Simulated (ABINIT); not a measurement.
# MgTe (F-43m): G0W0 with ABINIT, start to end, part 2 of 3

Aim: the G0W0 gap of MgTe (F-43m) on LDA, step by step.

ABINIT 10.8.3; LDA and many-body steps on it, plane waves. Known limits of the many-body steps: not at the basis limit; no spin-orbit coupling.

So far. Step 2 (Ground state): The gap is direct, at Γ.

## 3. Bands along the symmetry lines

Level of this step: DFT, LDA, plane waves, norm-conserving pseudopotentials (ABINIT).

Levels along a band path, at the cheap level, show where the edges lie and whether the meshes to come will hold them.

The input, run.abi:

```
acell 3*1.0 Angstrom
rprim 
  0.000000000000 3.231998823900 3.231998823900
  3.231998823900 0.000000000000 3.231998823900
  3.231998823900 3.231998823900 0.000000000000
ntypat 2
znucl 12 52
natom 2
typat 1 2
xred 
  0.000000000000 0.000000000000 0.000000000000
  0.750000000000 0.750000000000 0.750000000000
pp_dirpath "pseudos"
pseudos "Mg.upf, Te.upf"
ecut 39
iscf -2
irdden 1
kptopt 0
nkpt 50
kpt 
  0.00000000 0.00000000 0.00000000
  -0.06250000 -0.06250000 0.00000000
  -0.12500000 -0.12500000 0.00000000
  -0.18750000 -0.18750000 0.00000000
  -0.25000000 -0.25000000 0.00000000
  -0.31250000 -0.31250000 0.00000000
  -0.37500000 -0.37500000 0.00000000
  -0.43750000 -0.43750000 0.00000000
  -0.50000000 -0.50000000 0.00000000
  -0.48437500 -0.48437500 0.03125000
  -0.46875000 -0.46875000 0.06250000
  -0.45312500 -0.45312500 0.09375000
  -0.43750000 -0.43750000 0.12500000
  -0.42187500 -0.42187500 0.15625000
  -0.40625000 -0.40625000 0.18750000
  -0.39062500 -0.39062500 0.21875000
  -0.37500000 -0.37500000 0.25000000
  -0.37500000 0.00000000 0.37500000
  -0.32812500 0.00000000 0.32812500
  -0.28125000 0.00000000 0.28125000
  -0.23437500 0.00000000 0.23437500
  -0.18750000 0.00000000 0.18750000
  -0.14062500 0.00000000 0.14062500
  -0.09375000 0.00000000 0.09375000
  -0.04687500 0.00000000 0.04687500
  0.00000000 0.00000000 0.00000000
  0.00000000 0.00000000 0.06250000
  0.00000000 0.00000000 0.12500000
  0.00000000 0.00000000 0.18750000
  0.00000000 0.00000000 0.25000000
  0.00000000 0.00000000 0.31250000
  0.00000000 0.00000000 0.37500000
  0.00000000 0.00000000 0.43750000
  -0.00000000 -0.00000000 0.50000000
  -0.06250000 -0.03125000 0.46875000
  -0.12500000 -0.06250000 0.43750000
  -0.18750000 -0.09375000 0.40625000
  -0.25000000 -0.12500000 0.37500000
  -0.31250000 -0.15625000 0.34375000
  -0.37500000 -0.18750000 0.31250000
  -0.43750000 -0.21875000 0.28125000
  -0.50000000 -0.25000000 0.25000000
  -0.50000000 -0.28125000 0.21875000
  -0.50000000 -0.31250000 0.18750000
  -0.50000000 -0.34375000 0.15625000
  -0.50000000 -0.37500000 0.12500000
  -0.50000000 -0.40625000 0.09375000
  -0.50000000 -0.43750000 0.06250000
  -0.50000000 -0.46875000 0.03125000
  -0.50000000 -0.50000000 0.00000000
istwfk *1
nband 24
nbdbuf 2
tolwfr 1e-08
nstep 40
prtwf 0
prtvol 0
indata_prefix "in"
outdata_prefix "out"
tmpdata_prefix "tmp"
```

Run with:

```
$ OMP_NUM_THREADS=1 mpirun -n 4 abinit run.abi > log
```

Numbers of over 12 decimals in the logs are rounded to 6 here.

The log of the run:

```text
.Version 10.8.3 of ABINIT. v10.8.2 released Aug 2026.

 Symmetries : space group F-4 3 m (#216); Bravais cF (face-center cubic)
[... echo of the input left out ...]
== DATASET  1 ==================================================================
-   mpi_nproc: 4, omp_nthreads: 1 (-1 if OMP is not activated)

--- !DatasetInfo
iteration_state: {dtset: 1, }
dimensions: {natom: 2, nkpt: 50, mband: 24, nsppol: 1, nspinor: 1, nspden: 1, mpw: 5346, }
cutoff_energies: {ecut:  39.0, pawecutdg:  -1.0, }
electrons: {nelect:   3.40000000E+01, charge:   0.00000000E+00, occopt:   1.00000000E+00, tsmear:   1.00000000E-02, }

 Real(R)+Recip(G) space primitive vectors, cartesian coordinates (Bohr,Bohr^-1):
 R(1)=  0.0000000  6.1075926  6.1075926  G(1)= -0.0818653  0.0818653  0.0818653
 R(2)=  6.1075926  0.0000000  6.1075926  G(2)=  0.0818653 -0.0818653  0.0818653
 R(3)=  6.1075926  6.1075926  0.0000000  G(3)=  0.0818653  0.0818653 -0.0818653
 Unit cell volume ucvol=  4.5565924E+02 bohr^3
 Angles (23,13,12)=  6.00000000E+01  6.00000000E+01  6.00000000E+01 degrees

 getcut: wavevector=  0.0000  0.0000  0.0000  ngfft=  50  50  50
         ecut(hartree)=     39.000   => boxcut(ratio)=   2.05997

--- Pseudopotential description ------------------------------------------------
- Mg Generated using ONCVPSP code by D. R. Hamann
- 12.00000  10.00000  180309                  znucl, zion, pspdat
12 -1012 1 -1 1510                            pspcod,pspxc,lmax,lloc,mmax
     nproj     2     2     0
  pspatm : epsatm=    9.23542517
         --- l  ekb(1:nproj) -->
             0    2.239033   -0.828749
             1   -6.545315   -2.523783
 pspatm: atomic psp has been read  and splines computed

- Te Generated using ONCVPSP code by D. R. Hamann
- 52.00000  24.00000  180309                  znucl, zion, pspdat
12 -1012 2 -1 1278                            pspcod,pspxc,lmax,lloc,mmax
     nproj     2     2     2
  pspatm : epsatm=   29.40961451
         --- l  ekb(1:nproj) -->
             0    9.069423   -0.372756
[...]
pspatm: atomic psp has been read  and splines computed

--------------------------------------------------------------------------------

================================================================================
 prteigrs : about to open file out_EIG
 Non-SCF case, kpt    1 (  0.00000  0.00000  0.00000), residuals and eigenvalues=
  8.57E-09  1.25E-09  3.46E-09  6.77E-09  2.27E-09  2.89E-09  4.00E-09  7.42E-09
  1.58E-09  2.49E-09  8.83E-09  3.16E-09  6.99E-09  4.57E-09  2.35E-09  4.43E-09
  7.50E-09  3.40E-09  1.42E-09  2.07E-09  2.25E-09  1.08E-09  2.80E-09  2.62E-09
 -5.6904E+00 -3.8599E+00 -3.8599E+00 -3.8599E+00 -2.6438E+00 -1.4465E+00
 -1.4465E+00 -1.4465E+00 -1.1947E+00 -1.1947E+00 -1.1947E+00 -1.1944E+00
 -1.1944E+00 -2.8613E-01  9.1599E-02  9.1599E-02  9.1599E-02  1.7168E-01
[...]
Non-SCF case, kpt    2 ( -0.06250 -0.06250  0.00000), residuals and eigenvalues=
[...]
Non-SCF case, kpt    3 ( -0.12500 -0.12500  0.00000), residuals and eigenvalues=
[...]
Non-SCF case, kpt   49 ( -0.50000 -0.46875  0.03125), residuals and eigenvalues=
[...]
Non-SCF case, kpt   50 ( -0.50000 -0.50000  0.00000), residuals and eigenvalues=
[...]
-1.1947E+00 -2.5773E-01 -2.1259E-02  4.8053E-02  4.8053E-02  1.9168E-01
  2.1784E-01  4.4032E-01  4.4032E-01  4.4513E-01  5.1288E-01  5.1288E-01

--- !ResultsGS
iteration_state: {dtset: 1, }
comment   : Summary of ground state results
lattice_vectors:
- [  0.0000000,   6.1075926,   6.1075926, ]
- [  6.1075926,   0.0000000,   6.1075926, ]
- [  6.1075926,   6.1075926,   0.0000000, ]
lattice_lengths: [   8.63744,    8.63744,    8.63744, ]
lattice_angles: [ 60.000,  60.000,  60.000, ] # degrees, (23, 13, 12)
lattice_volume:   4.5565924E+02
convergence: {deltae:  0.000E+00, res2:  0.000E+00, residm:  9.991E-09, diffor:  0.000E+00, }
etotal    :  -3.40295117E+02
entropy   :   0.00000000E+00
fermie    :   9.15993920E-02
cartesian_stress_tensor: null
pressure_GPa: null
xred      :
- [  0.0000E+00,   0.0000E+00,   0.0000E+00, Mg]
- [  7.5000E-01,   7.5000E-01,   7.5000E-01, Te]
cartesian_forces: null
force_length_stats: {min: null, max: null, mean: null, }

 Integrated electronic density in atomic spheres:
 ------------------------------------------------
 Atom  Sphere_radius  Integrated_density
[...]
================================================================================

 ----iterations are completed or convergence reached----

 Mean square residual over all n,k,spin=   40.971E-10; max=  99.912E-10
 reduced coordinates (array xred) for    2 atoms
       0.000000000000      0.000000000000      0.000000000000
       0.750000000000      0.750000000000      0.750000000000

 cartesian coordinates (angstrom) at end:
    1      0.000000     0.000000     0.000000
    2      4.847998     4.847998     4.847998
 length scales=  1.889726125908  1.889726125908  1.889726125908 bohr
              =  1.000000000000  1.000000000000  1.000000000000 angstroms
 prteigrs : about to open file out_EIG
 Eigenvalues (hartree) for nkpt=  50  k points:
 kpt#   1, nband= 24, wtk=  1.00000, kpt=  0.0000  0.0000  0.0000 (reduced coord)
[...]
kpt#   2, nband= 24, wtk=  1.00000, kpt= -0.0625 -0.0625  0.0000 (reduced coord)
[...]
kpt#   3, nband= 24, wtk=  1.00000, kpt= -0.1250 -0.1250  0.0000 (reduced coord)
[...]
kpt#  49, nband= 24, wtk=  1.00000, kpt= -0.5000 -0.4687  0.0313 (reduced coord)
[...]
kpt#  50, nband= 24, wtk=  1.00000, kpt= -0.5000 -0.5000  0.0000 (reduced coord)
[...]
-1.19503   -1.19503   -1.19498   -1.19468   -1.19466   -0.25773   -0.02126    0.04805
   0.04805    0.19168    0.21784    0.44032    0.44032    0.44513    0.51288    0.51288

== END DATASET(S) ==============================================================
================================================================================

 -outvars: echo values of variables after computation  --------
            nband          24
             nkpt          50
          spgroup         216
 [... the other variables as echoed above ...]

 Calculation completed.
```

The job ended after 24 s (4 MPI ranks of Arm Neoverse V1, shared host; peak memory 0.37 GiB).

Numbers from this step:

```yaml
gap: 2.179 eV
k_of_the_valence_top: 0, 0, 0
k_of_the_conduction_bottom: 0, 0, 0
least_direct_gap: 2.179 eV
```

The gap is 2.179 eV, as in the run before at this level.

Electronic bands along the path, in eV, zero at the top of the highest filled band:

| point | band 14 | band 15 | band 16 | band 17 | band 18 | band 19 | band 20 | band 21 |
| --- | --- | --- | --- | --- | --- | --- | --- | --- |
| Γ | -10.28 | 0.00 | 0.00 | 0.00 | 2.18 | 5.41 | 5.41 | 5.41 |
| halfway | -9.93 | -1.95 | -0.68 | -0.68 | 3.85 | 4.07 | 6.67 | 7.00 |
| X | -9.51 | -3.07 | -1.19 | -1.19 | 2.72 | 3.44 | 9.49 | 9.49 |
| halfway | -9.50 | -3.00 | -1.49 | -1.13 | 2.97 | 3.88 | 8.83 | 8.87 |
| U | -9.52 | -2.82 | -1.96 | -0.96 | 3.34 | 5.12 | 7.79 | 7.87 |
| jump to K | -9.52 | -2.82 | -1.96 | -0.96 | 3.34 | 5.12 | 7.79 | 7.87 |
| halfway | -9.90 | -2.20 | -1.01 | -0.22 | 4.13 | 5.24 | 5.83 | 5.98 |
| Γ | -10.28 | 0.00 | 0.00 | 0.00 | 2.18 | 5.41 | 5.41 | 5.41 |
| halfway | -10.01 | -2.01 | -0.23 | -0.23 | 3.28 | 5.74 | 5.74 | 5.96 |
| L | -9.70 | -3.25 | -0.42 | -0.42 | 3.06 | 5.47 | 5.47 | 7.17 |
| halfway | -9.60 | -2.97 | -1.48 | -0.78 | 4.21 | 4.77 | 6.61 | 7.14 |
| W | -9.50 | -2.71 | -1.89 | -1.46 | 4.48 | 5.54 | 6.08 | 6.32 |
| halfway | -9.50 | -2.93 | -1.51 | -1.33 | 3.38 | 4.15 | 7.74 | 8.12 |
| X | -9.51 | -3.07 | -1.19 | -1.19 | 2.72 | 3.44 | 9.49 | 9.49 |

The electronic bands as a text plot (rows in eV, shown from -8.0 to 6.6 only):

```
    6.3 |    +              ++++             ++      +++++++
    5.7 | +++              +++++++++++  +++++++++++++    ++
    5.1 |++++             +     +++++++++++       ++++ ++  ++
    4.5 |    +           +    ++                      ++++++
    3.9 |    ++++++    ++  +++  +++                  +      ++++
    3.3 |  ++   +++++++ +++        ++      ++++++++++        ++ +
    2.7 | +        +++++             +  +++                    ++
    2.1 |+                            ++
    1.5 |
    0.8 |
    0.2 |**                        ******
   -0.4 | ****              **********  **************
   -1.0 |  ** **************    *  **    **         *****     ***
   -1.6 |    *         ***  **** **        *          *********
   -2.2 |     ****        **    *           *            *
   -2.8 |         **************             ***     ************
   -3.4 |                                       *****
   -4.0 |
   -4.6 |
   -5.3 |
   -5.9 |
   -6.5 |
   -7.1 |
   -7.7 |
         Γ           X  U|K            Γ         L        W     X
```

## 4. Empty states on the mesh, 4×4×4 mesh, 48 bands

The sums over transitions need many empty states on a uniform mesh; this step solves for them.

The input, run.abi:

```
acell 3*1.0 Angstrom
rprim 
  0.000000000000 3.231998823900 3.231998823900
  3.231998823900 0.000000000000 3.231998823900
  3.231998823900 3.231998823900 0.000000000000
ntypat 2
znucl 12 52
natom 2
typat 1 2
xred 
  0.000000000000 0.000000000000 0.000000000000
  0.750000000000 0.750000000000 0.750000000000
pp_dirpath "pseudos"
pseudos "Mg.upf, Te.upf"
ecut 39
ngkpt 4 4 4
nshiftk 1
shiftk 0 0 0
kptopt 1
chksymbreak 0
iscf -2
irdden 1
istwfk *1
nband 48
nbdbuf 4
tolwfr 1e-09
nstep 60
prtvol 0
indata_prefix "in"
outdata_prefix "out"
tmpdata_prefix "tmp"
```

The log of the run:

```text
.Version 10.8.3 of ABINIT. v10.8.2 released Aug 2026.

 Symmetries : space group F-4 3 m (#216); Bravais cF (face-center cubic)
[... echo of the input left out ...]
== DATASET  1 ==================================================================
-   mpi_nproc: 4, omp_nthreads: 1 (-1 if OMP is not activated)

--- !DatasetInfo
iteration_state: {dtset: 1, }
dimensions: {natom: 2, nkpt: 8, mband: 48, nsppol: 1, nspinor: 1, nspden: 1, mpw: 5346, }
cutoff_energies: {ecut:  39.0, pawecutdg:  -1.0, }
electrons: {nelect:   3.40000000E+01, charge:   0.00000000E+00, occopt:   1.00000000E+00, tsmear:   1.00000000E-02, }

 Real(R)+Recip(G) space primitive vectors, cartesian coordinates (Bohr,Bohr^-1):
 R(1)=  0.0000000  6.1075926  6.1075926  G(1)= -0.0818653  0.0818653  0.0818653
 R(2)=  6.1075926  0.0000000  6.1075926  G(2)=  0.0818653 -0.0818653  0.0818653
 R(3)=  6.1075926  6.1075926  0.0000000  G(3)=  0.0818653  0.0818653 -0.0818653
 Unit cell volume ucvol=  4.5565924E+02 bohr^3
 Angles (23,13,12)=  6.00000000E+01  6.00000000E+01  6.00000000E+01 degrees

 getcut: wavevector=  0.0000  0.0000  0.0000  ngfft=  50  50  50
         ecut(hartree)=     39.000   => boxcut(ratio)=   2.05997

--- Pseudopotential description ------------------------------------------------
- Mg Generated using ONCVPSP code by D. R. Hamann
- 12.00000  10.00000  180309                  znucl, zion, pspdat
12 -1012 1 -1 1510                            pspcod,pspxc,lmax,lloc,mmax
     nproj     2     2     0
  pspatm : epsatm=    9.23542517
         --- l  ekb(1:nproj) -->
             0    2.239033   -0.828749
             1   -6.545315   -2.523783
 pspatm: atomic psp has been read  and splines computed

- Te Generated using ONCVPSP code by D. R. Hamann
- 52.00000  24.00000  180309                  znucl, zion, pspdat
12 -1012 2 -1 1278                            pspcod,pspxc,lmax,lloc,mmax
     nproj     2     2     2
  pspatm : epsatm=   29.40961451
         --- l  ekb(1:nproj) -->
             0    9.069423   -0.372756
[...]
pspatm: atomic psp has been read  and splines computed

--------------------------------------------------------------------------------

================================================================================
 prteigrs : about to open file out_EIG
 Non-SCF case, kpt    1 (  0.00000  0.00000  0.00000), residuals and eigenvalues=
  9.64E-10  5.57E-10  4.14E-10  6.04E-10  6.27E-10  8.10E-11  1.12E-10  9.12E-11
  1.33E-10  1.73E-10  1.65E-10  1.15E-10  7.97E-10  3.50E-10  2.13E-10  3.85E-10
  7.91E-10  7.15E-10  1.26E-10  1.91E-10  5.55E-10  1.15E-10  1.83E-10  5.06E-10
[...]
-5.6904E+00 -3.8599E+00 -3.8599E+00 -3.8599E+00 -2.6438E+00 -1.4465E+00
 -1.4465E+00 -1.4465E+00 -1.1947E+00 -1.1947E+00 -1.1947E+00 -1.1944E+00
 -1.1944E+00 -2.8613E-01  9.1599E-02  9.1599E-02  9.1599E-02  1.7168E-01
[...]
8.9320E-01  8.9948E-01  8.9948E-01  1.1340E+00  1.1689E+00  1.1689E+00
  1.1689E+00  1.2053E+00  1.2383E+00  1.2383E+00  1.2383E+00  1.2689E+00
 prteigrs : prtvol=0 or 1, do not print more k-points.

--- !ResultsGS
iteration_state: {dtset: 1, }
comment   : Summary of ground state results
lattice_vectors:
- [  0.0000000,   6.1075926,   6.1075926, ]
- [  6.1075926,   0.0000000,   6.1075926, ]
- [  6.1075926,   6.1075926,   0.0000000, ]
lattice_lengths: [   8.63744,    8.63744,    8.63744, ]
lattice_angles: [ 60.000,  60.000,  60.000, ] # degrees, (23, 13, 12)
lattice_volume:   4.5565924E+02
convergence: {deltae:  0.000E+00, res2:  0.000E+00, residm:  9.939E-10, diffor:  0.000E+00, }
etotal    :  -3.40295117E+02
entropy   :   0.00000000E+00
fermie    :   9.15993920E-02
cartesian_stress_tensor: null
pressure_GPa: null
xred      :
- [  0.0000E+00,   0.0000E+00,   0.0000E+00, Mg]
- [  7.5000E-01,   7.5000E-01,   7.5000E-01, Te]
cartesian_forces: null
force_length_stats: {min: null, max: null, mean: null, }

 Integrated electronic density in atomic spheres:
 ------------------------------------------------
 Atom  Sphere_radius  Integrated_density
[...]
================================================================================

 ----iterations are completed or convergence reached----

 Mean square residual over all n,k,spin=   40.448E-11; max=  99.394E-11
 reduced coordinates (array xred) for    2 atoms
       0.000000000000      0.000000000000      0.000000000000
       0.750000000000      0.750000000000      0.750000000000

 cartesian coordinates (angstrom) at end:
    1      0.000000     0.000000     0.000000
    2      4.847998     4.847998     4.847998
 length scales=  1.889726125908  1.889726125908  1.889726125908 bohr
              =  1.000000000000  1.000000000000  1.000000000000 angstroms
 prteigrs : about to open file out_EIG
 Eigenvalues (hartree) for nkpt=   8  k points:
 kpt#   1, nband= 48, wtk=  0.01563, kpt=  0.0000  0.0000  0.0000 (reduced coord)
[...]
0.87337    0.87337    0.89320    0.89320    0.89320    0.89948    0.89948    1.13395
   1.16888    1.16888    1.16888    1.20529    1.23832    1.23832    1.23832    1.26893
 prteigrs : prtvol=0 or 1, do not print more k-points.

== END DATASET(S) ==============================================================
================================================================================

 -outvars: echo values of variables after computation  --------
            nband          48
             nkpt           8
          spgroup         216
 [... the other variables as echoed above ...]

 Calculation completed.
```

Wall time 12 s (4 MPI ranks); peak memory 0.31 GiB; 49 s of CPU time.

This step gave:

```yaml
gap: 2.179 eV
k_of_the_valence_top: 0, 0, 0
k_of_the_conduction_bottom: 0, 0, 0
least_direct_gap: 2.179 eV
k_points_computed: 8
lowest_point_of_the_top_converged_band_above_the_valence_top: 26.82 eV
```

On this mesh the gap is 2.179 eV.

## 5. Screening, 4×4×4 mesh, 44 bands, screening to 87.1 eV

The RPA dielectric matrix is built and inverted for each q.

This step: RPA screening on LDA, plane waves, norm-conserving pseudopotentials.

Changes to run.abi since step 4:

```diff
@@ -20,10 +20,11 @@
 chksymbreak 0
-iscf -2
-irdden 1
 istwfk *1
-nband 48
-nbdbuf 4
-tolwfr 1e-09
-nstep 60
-prtvol 0
+occopt 1
+irdwfk 1
+optdriver 3
+nband 44
+ecuteps 3.2
+inclvkb 2
+awtr 1
+symchi 1
 indata_prefix "in"
```

The log of the run:

```text
.Version 10.8.3 of ABINIT. v10.8.2 released Aug 2026.

 Symmetries : space group F-4 3 m (#216); Bravais cF (face-center cubic)
[... echo of the input left out ...]
== DATASET  1 ==================================================================
-   mpi_nproc: 4, omp_nthreads: 1 (-1 if OMP is not activated)

--- !DatasetInfo
iteration_state: {dtset: 1, }
dimensions: {natom: 2, nkpt: 8, mband: 44, nsppol: 1, nspinor: 1, nspden: 1, mpw: 5346, }
cutoff_energies: {ecut:  39.0, pawecutdg:  -1.0, }
electrons: {nelect:   3.40000000E+01, charge:   0.00000000E+00, occopt:   1.00000000E+00, tsmear:   1.00000000E-02, }

 SCREENING: Calculation of the susceptibility and dielectric matrices

 Based on a program developped by R.W. Godby, V. Olevano, G. Onida, and L. Reining.
 Incorporated in ABINIT by V. Olevano, G.-M. Rignanese, and M. Torrent.
.Using double precision arithmetic ; gwpc =  8

[... cell and pseudopotentials left out ...]
--------------------------------------------------------------------------------

 ==== K-mesh for the wavefunctions ====
 Number of points in the irreducible wedge :     8
[... list of points left out ...]
 Together with 24 symmetry operations and time-reversal symmetry
 yields    64 points in the full Brillouin Zone.

 ==== Q-mesh for the screening function ====
 Number of points in the irreducible wedge :     8
[... list of points left out ...]
 Together with 24 symmetry operations and time-reversal symmetry
 yields    64 points in the full Brillouin Zone.

 setmesh: FFT mesh size selected  =    32x   32x   32
          total number of points  =        32768

 vcoul_init : cutoff-mode = AUXILIARY_FUNCTION
 q-points for optical limit:   1
     1)      0.000010    0.000020    0.000030

- screening: taking advantage of time-reversal symmetry
- Maximum band index for partially occupied states nbvw = 17
- Remaining bands to be divided among processors   nbcw = 27
- Number of bands treated by each node ~6

 Number of electrons calculated from density =   34.0000; Expected =   34.0000
 average of density, n =  0.074617
 r_s =    1.4735
 omega_plasma =   26.3497 [eV]

 calculating chi0 at frequencies [eV] :
  1    0.000000E+00    0.000000E+00
  2    0.000000E+00    2.634966E+01

--------------------------------------------------------------------------------
  q-point number  1        q = ( 0.000000, 0.000000, 0.000000) [r.l.u.]
--------------------------------------------------------------------------------
[... chi0 elements left out ...]
 For q-point:  0.000010 0.000020 0.000030
  dielectric constant =   6.5642
  dielectric constant without local fields =   7.7191

  Average fulfillment of the sum rule on Im[epsilon] for q-point    1 :     22.95  [%]
[... wings left out ...]
  q-point number  2        q = ( 0.250000, 0.000000, 0.000000) [r.l.u.]
--------------------------------------------------------------------------------
[... chi0 elements left out ...]
  Average fulfillment of the sum rule on Im[epsilon] for q-point    2 :     31.30  [%]

 [... 6 further q-points ...]
```

Wall time 12 s (4 MPI ranks); peak memory 0.82 GiB; 49 s of CPU time.

Numbers from this step:

```
ε∞ with local fields, on this mesh, along the program's q direction : 6.564
the same without local fields                                       : 7.719
plasma frequency                                                    : 26.35 eV
plane waves in the screening matrix                                 : 137
```

Local fields lower ε∞ by 15 %.

(Continued in part 3 of 3.)

[Paths, hosts, dates, memory and timing lines, banners, echoed tables and standing remarks are left out of the program output.]

[Logs are printed without paths, hosts, clocks, repeated set-up lines and the standing remarks that a program may print on its own settings, such as how far it seeks lower states.]

[Runs of the session that timed out or met a known fault of the program may be left out.]

[Hosts, paths, dates, database ids (printed as entryN), source tags and the programs' standing remarks are cut or masked in the printed files.]

[G0W0 gaps are taken among the corrected bands and points alone; a level outside them can change the order at an edge.]

[Where the unnamed code stands beside ABINIT at settings called matched, ABINIT's density can come from a denser mesh and the files from another edition; pairs whose starting gaps differed by over 0.03 eV were left out, so agreement reads better than it is.]
